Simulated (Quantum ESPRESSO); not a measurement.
# FeI2: magnetism against volume

Aim: follow moments and order energies of FeI2 with volume.

Program: Quantum ESPRESSO 7.5. Level of theory: PBE; plane waves with GBRV 1.5 PBE potentials, no spin-orbit coupling. Results are calculated unless marked as measured.

The database entry behind the starting cell has ideal inner coordinates that were not refined, so it need not match the best structure at ambient conditions.

## (1) The structure

The structure is trigonal, space group P-3m1 (No. 164). The conventional cell has a = 4.040 Å, b = 4.040 Å, c = 6.750 Å, α = 90.00°, β = 90.00°, γ = 120.00°. Fe has 6 I at 2.88 Å nearest. I has 3 Fe at 2.88 Å nearest. Farther neighbours and most contacts between anions are not listed.

The cell comes from the Crystallography Open Database.

## (2) Volume 0.8, ferro +

All lengths scale alike; the factor is that of the volume. Atoms keep their fractional places. Seeded atoms are those given a starting moment.

The input, pw.in:

```
&CONTROL
  calculation = 'scf'
  prefix = 'pwscf'
  outdir = './tmp'
  pseudo_dir = './pseudo'
  disk_io = 'nowf'
  tprnfor = .true.
  tstress = .true.
/
&SYSTEM
  ibrav = 0
  celldm(1) = 8
  nat = 3
  ntyp = 2
  ecutwfc = 40
  ecutrho = 280
  nbnd = 24
  occupations = 'smearing'
  smearing = 'fd'
  degauss = 0.00999582
  nspin = 2
  starting_magnetization(1) = 0.25
  starting_magnetization(2) = 0
/
&ELECTRONS
  conv_thr = 6d-09
  electron_maxstep = 150
  mixing_beta = 0.3
/
ATOMIC_SPECIES
Fe     55.8450 fe_pbe_v1.5.uspp.F.UPF
I     126.9045 i_pbe_v1.uspp.F.UPF
CELL_PARAMETERS alat
   0.8859044995438    0.0000000000000    0.0000000000000
  -0.4429522497719    0.7672158019351    0.0000000000000
   0.0000000000000    0.0000000000000    1.4801622207727
ATOMIC_POSITIONS crystal
Fe      0.0000000000    0.0000000000    0.0000000000
I       0.3333333333    0.6666666667    0.2500000000
I       0.6666666667    0.3333333333    0.7500000000
K_POINTS automatic
6 6 6 0 0 0
```

On the command line:

```console
$ OMP_NUM_THREADS=1 mpirun -n 2 pw.x -nk 2 -in pw.in > pw.out
```

Output:

```text
Program PWSCF v.7.5 starts

     Message from routine setup:
     using ibrav=0 with symmetry is DISCOURAGED, use correct ibrav instead

     K-points division:     npool     =       2
     Subspace diagonalization in iterative solution of the eigenvalue problem:

     bravais-lattice index     =            0
     lattice parameter (alat)  =       8.0000  a.u.
     unit-cell volume          =     515.0907 (a.u.)^3
     number of atoms/cell      =            3
     number of atomic types    =            2
     number of electrons       =        30.00
     number of Kohn-Sham states=           24
     kinetic-energy cutoff     =      40.0000  Ry
     charge density cutoff     =     280.0000  Ry
     scf convergence threshold =      6.0E-09
     mixing beta               =       0.3000
     number of iterations used =            8  plain     mixing
     Exchange-correlation= SLA  PW   PBE  PBE
                           (   1   4   3   4   0   0   0)

     celldm(1)=   8.000000  celldm(2)=   0.000000  celldm(3)=   0.000000
     celldm(4)=   0.000000  celldm(5)=   0.000000  celldm(6)=   0.000000

     crystal axes: (cart. coord. in units of alat)
               a(1) = (   0.885904   0.000000   0.000000 )
               a(2) = (  -0.442952   0.767216   0.000000 )
               a(3) = (   0.000000   0.000000   1.480162 )

     reciprocal axes: (cart. coord. in units 2 pi/alat)
               b(1) = (  1.128790  0.651707 -0.000000 )
               b(2) = (  0.000000  1.303414  0.000000 )
               b(3) = (  0.000000 -0.000000  0.675602 )

     PseudoPot. # 1 for Fe read from file:
     fe_pbe_v1.5.uspp.F.UPF
     Pseudo is Ultrasoft + core correction, Zval = 16.0

     PseudoPot. # 2 for I  read from file:
     i_pbe_v1.uspp.F.UPF
     Pseudo is Ultrasoft + core correction, Zval =  7.0

     atomic species   valence    mass     pseudopotential
     Fe               16.00    55.84500     Fe( 1.00)
     I                 7.00   126.90450     I ( 1.00)

     Starting magnetic structure
     atomic species   magnetization
     Fe              0.250
     I               0.000

     12 Sym. Ops., with inversion, found

   Cartesian axes

     site n.     atom                  positions (alat units)
         1        Fe     tau(   1) = (   0.0000000   0.0000000   0.0000000  )
         2        I      tau(   2) = (  -0.0000000   0.5114772   0.3700406  )
         3        I      tau(   3) = (   0.4429522   0.2557386   1.1101217  )

     number of k points=    34  Fermi-Dirac smearing, width (Ry)=  0.0100
                       cart. coord. in units 2pi/alat
        k(    1) = (   0.0000000   0.0000000   0.0000000), wk =   0.0046296
        k(    2) = (   0.0000000   0.0000000   0.1126003), wk =   0.0092593
        k(    3) = (   0.0000000   0.0000000   0.2252005), wk =   0.0092593
        k(    4) = (   0.0000000   0.0000000  -0.3378008), wk =   0.0046296
        k(    5) = (   0.0000000   0.2172357   0.0000000), wk =   0.0277778
        [... 29 further k-points ...]

     Dense  grid:    40677 G-vectors     FFT dimensions: (  40,  40,  64)

     Smooth grid:    17621 G-vectors     FFT dimensions: (  30,  30,  48)

     Check: negative core charge=   -0.000011
     Generating pointlists ...
     new r_m :   0.2604 (alat units)  2.0833 (a.u.) for type    1
     new r_m :   0.2604 (alat units)  2.0833 (a.u.) for type    2

     Initial potential from superposition of free atoms

     starting charge      28.9998, renormalised to      30.0000
     Starting wfcs are   21 randomized atomic wfcs +    3 random wfcs

     Self-consistent Calculation

     iteration #  1     ecut=    40.00 Ry     beta= 0.30
     Davidson diagonalization with overlap
     ethr =  1.00E-02,  avg # of iterations =  5.7

     total energy              =    -381.40401008 Ry
     estimated scf accuracy    <       0.79553257 Ry

     total magnetization       =     2.63 Bohr mag/cell
     absolute magnetization    =     2.65 Bohr mag/cell

     iteration #  2     ecut=    40.00 Ry     beta= 0.30
     Davidson diagonalization with overlap
     ethr =  2.65E-03,  avg # of iterations =  2.0

     total energy              =    -381.54788505 Ry
     estimated scf accuracy    <       1.03730191 Ry

     total magnetization       =     4.00 Bohr mag/cell
     absolute magnetization    =     4.02 Bohr mag/cell

     [... further iterations left out ...]

     iteration # 14     ecut=    40.00 Ry     beta= 0.30
     Davidson diagonalization with overlap
     ethr =  1.68E-10,  avg # of iterations =  2.1

     total energy              =    -381.64287443 Ry
     estimated scf accuracy    <       0.00000001 Ry

     total magnetization       =     3.70 Bohr mag/cell
     absolute magnetization    =     3.72 Bohr mag/cell

     iteration # 15     ecut=    40.00 Ry     beta= 0.30
     Davidson diagonalization with overlap
     ethr =  3.50E-11,  avg # of iterations =  2.4

     Magnetic moment per site  (integrated on atomic sphere of radius R)
     atom   1 (R=0.260)  charge= 14.6329  magn=  3.1615
     atom   2 (R=0.260)  charge=  3.9918  magn=  0.1376
     atom   3 (R=0.260)  charge=  3.9918  magn=  0.1376

     End of self-consistent calculation

     [... lines left out ...]
     the Fermi energy is     8.8383 ev

!    total energy              =    -381.64287447 Ry
     estimated scf accuracy    <          7.9E-10 Ry
     smearing contrib. (-TS)   =      -0.01470311 Ry
     internal energy E=F+TS    =    -381.62817136 Ry

     The total energy is F=E-TS. E is the sum of the following terms:
     one-electron contribution =    -239.42874210 Ry
     hartree contribution      =     132.05553709 Ry
     xc contribution           =    -126.30985202 Ry
     ewald contribution        =    -147.94511433 Ry

     total magnetization       =     3.70 Bohr mag/cell
     absolute magnetization    =     3.72 Bohr mag/cell

     convergence has been achieved in  15 iterations

     Forces acting on atoms (cartesian axes, Ry/au):

     atom    1 type  1   force =     0.00000000    0.00000000    0.00000000
     atom    2 type  2   force =     0.00000000    0.00000000    0.02383678
     atom    3 type  2   force =    -0.00000000   -0.00000000   -0.02383678

     Total force =     0.033710     Total SCF correction =     0.000029

     Computing stress (Cartesian axis) and pressure

          total   stress  (Ry/bohr**3)                   (kbar)     P=       96.10
   0.00065607  -0.00000000   0.00000000           96.51       -0.00        0.00
   0.00000000   0.00065607   0.00000000            0.00       96.51        0.00
   0.00000000   0.00000000   0.00064772            0.00        0.00       95.28

=------------------------------------------------------------------------------=
   JOB DONE.
=------------------------------------------------------------------------------=
```

The job ended after 57 s (2 MPI ranks of Arm Neoverse V1, shared host; peak memory 0.32 GiB).

Spin moment in the atom's sphere by atom:

```
atom  spin moment in the atom's sphere (μB)
 Fe1                                   3.16
  I2                                   0.14
  I3                                   0.14
```

Numbers from this step:

* smearing term TS: 0.2000 eV
* pressure: 9.610 GPa
* magnetization: 3.699 μB
* absolute magnetization: 3.724 μB
* final state: ferromagnetic

## (3) Volume 0.8, no spin polarisation

Changes to pw.in since step 2:

```diff
@@ -16,3 +16,3 @@
   ecutrho = 280
-  nbnd = 24
+  nbnd = 22
   occupations = 'smearing'
@@ -20,5 +20,2 @@
   degauss = 0.00999582
-  nspin = 2
-  starting_magnetization(1) = 0.25
-  starting_magnetization(2) = 0
 /
```

Output:

```text
     [... lines left out ...]
Program PWSCF v.7.5 starts
     [... lines left out ...]
     number of atoms/cell      =            3
     [... lines left out ...]
     number of electrons       =        30.00
     number of Kohn-Sham states=           22
     kinetic-energy cutoff     =      40.0000  Ry
     charge density cutoff     =     280.0000  Ry
     scf convergence threshold =      6.0E-09
     [... lines left out ...]
     12 Sym. Ops., with inversion, found
     [... lines left out ...]
     number of k points=    34  Fermi-Dirac smearing, width (Ry)=  0.0100
     [... lines left out ...]
     iteration # 14     ecut=    40.00 Ry     beta= 0.30
     [... lines left out ...]
     the Fermi energy is     9.0193 ev
!    total energy              =    -381.61142099 Ry
     estimated scf accuracy    <          4.9E-10 Ry
     smearing contrib. (-TS)   =      -0.01329718 Ry
     [... lines left out ...]
     convergence has been achieved in  14 iterations
     [... lines left out ...]
     Total force =     0.066536     Total SCF correction =     0.000009
     [... lines left out ...]
          total   stress  (Ry/bohr**3)                   (kbar)     P=        5.95
     [... lines left out ...]
```

The job ended after 26 s (2 MPI ranks; peak memory 0.27 GiB).

Numbers from this step:

| Item | Value |
| --- | --- |
| smearing term TS | 0.1809 eV |
| pressure | 0.5954 GPa |
| final state | non-magnetic (no spin polarisation) |

## (4) Volume 1.16, ferro +

Changes to pw.in since step 3:

```diff
@@ -16,3 +16,3 @@
   ecutrho = 280
-  nbnd = 22
+  nbnd = 24
   occupations = 'smearing'
@@ -20,2 +20,5 @@
   degauss = 0.00999582
+  nspin = 2
+  starting_magnetization(1) = 0.25
+  starting_magnetization(2) = 0
 /
@@ -30,5 +33,5 @@
 CELL_PARAMETERS alat
-   0.8859044995438    0.0000000000000    0.0000000000000
-  -0.4429522497719    0.7672158019351    0.0000000000000
-   0.0000000000000    0.0000000000000    1.4801622207727
+   1.0027120673164    0.0000000000000    0.0000000000000
+  -0.5013560336594    0.8683741229797    0.0000000000000
+   0.0000000000000    0.0000000000000    1.6753233798011
 ATOMIC_POSITIONS crystal
```

Output:

```text
     [... lines left out ...]
Program PWSCF v.7.5 starts
     [... lines left out ...]
     number of atoms/cell      =            3
     [... lines left out ...]
     number of electrons       =        30.00
     number of Kohn-Sham states=           24
     kinetic-energy cutoff     =      40.0000  Ry
     charge density cutoff     =     280.0000  Ry
     scf convergence threshold =      6.0E-09
     [... lines left out ...]
     12 Sym. Ops., with inversion, found
     [... lines left out ...]
     number of k points=    34  Fermi-Dirac smearing, width (Ry)=  0.0100
     [... lines left out ...]
     iteration # 18     ecut=    40.00 Ry     beta= 0.30
     [... lines left out ...]
     Magnetic moment per site  (integrated on atomic sphere of radius R)
     atom   1 (R=0.295)  charge= 14.7122  magn=  3.5621
     atom   2 (R=0.295)  charge=  4.8651  magn=  0.1405
     atom   3 (R=0.295)  charge=  4.8651  magn=  0.1405
     [... lines left out ...]
     the Fermi energy is     4.2658 ev
!    total energy              =    -381.65285280 Ry
     estimated scf accuracy    <          2.4E-09 Ry
     smearing contrib. (-TS)   =      -0.01490848 Ry
     [... lines left out ...]
     total magnetization       =     4.00 Bohr mag/cell
     absolute magnetization    =     4.01 Bohr mag/cell
     convergence has been achieved in  18 iterations
     [... lines left out ...]
     Total force =     0.057026     Total SCF correction =     0.000004
     [... lines left out ...]
          total   stress  (Ry/bohr**3)                   (kbar)     P=      -42.77
     [... lines left out ...]
```

Wall time 1.9 min (2 MPI ranks); peak memory 0.41 GiB.

Read from the output:

```yaml
smearing_term_ts: 0.2028 eV
pressure: -4.277 GPa
magnetization: 3.998 μB
absolute_magnetization: 4.013 μB
final_state: ferromagnetic
largest_moment: 3.562 μB
```

## (5) All points

The runs not shown differ from these in the moved quantity alone.

States, by row:

```csv
volume,ferro +,no spin polarisation
0.8,ferromagnetic,non-magnetic
0.86,ferromagnetic,non-magnetic
0.92,ferromagnetic,non-magnetic
0.96,ferromagnetic,non-magnetic
1,ferromagnetic,non-magnetic
1.05,ferromagnetic,non-magnetic
1.1,ferromagnetic,non-magnetic
1.16,ferromagnetic,non-magnetic
```

Table of largest site moment, ferro + by volume:

```csv
volume (factor),"largest site moment, ferro + (μB)"
0.800,3.16
0.860,3.33
0.920,3.41
0.960,3.45
1.000,3.48
1.050,3.51
1.100,3.54
1.160,3.56
```

Energy less that of the parallel start, no spin polarisation against volume:

```csv
volume (factor),"energy less that of the parallel start, no spin polarisation (meV a seeded atom)"
0.800,428
0.860,735
0.920,1004
0.960,1159
1.000,1296
1.050,1446
1.100,1574
1.160,1704
```

Energy over the lowest against volume; values in meV an atom:

```
volume (factor)  ferro +  no spin polarisation
          0.800      141                   283
          0.860     52.2                   297
          0.920     9.00                   344
          0.960        0                   386
          1.000     3.15                   435
          1.050     20.7                   503
          1.100     49.7                   574
          1.160     95.6                   664
```

## (6) Summary of results

```json
{
 "moment, parallel start": "3.16 to 3.56 μB",
 "states met from these starts": "ferromagnetic"
}
```

**Reading.** The moment of the parallel start goes from 3.16 μB at 0.8 to 3.56 μB at 1.16. The net moment of the cell goes from 3.70 to 4.00 μB. The radius of the spheres follows the nearest distance, so part of the change of the site moments is the spheres'. Only a parallel start was run beside the spinless one, so opposed or spiral orders, which may lie lower, are not probed. Energies are free energies at an electronic temperature of 1580 K, which lowers moments and differences where the moments are itinerant. The smearing term is large for its width, so states at the Fermi level are partly filled: at this level the cell is a metal or has a gap of a few widths at most.

[Logs and program files are shortened in this print: banners, set-up blocks, solver, clock and traceback lines can be left out without a mark of their own.]

[Logs are printed without paths, hosts, clocks, repeated set-up lines and the standing remarks that a program may print on its own settings, such as how far it seeks lower states.]

[Hosts, paths, dates, database ids (printed as entryN), source tags and the programs' standing remarks are cut or masked in the printed files.]

[Where a cell is said to come from a database of computed structures, the database is the Materials Project.]
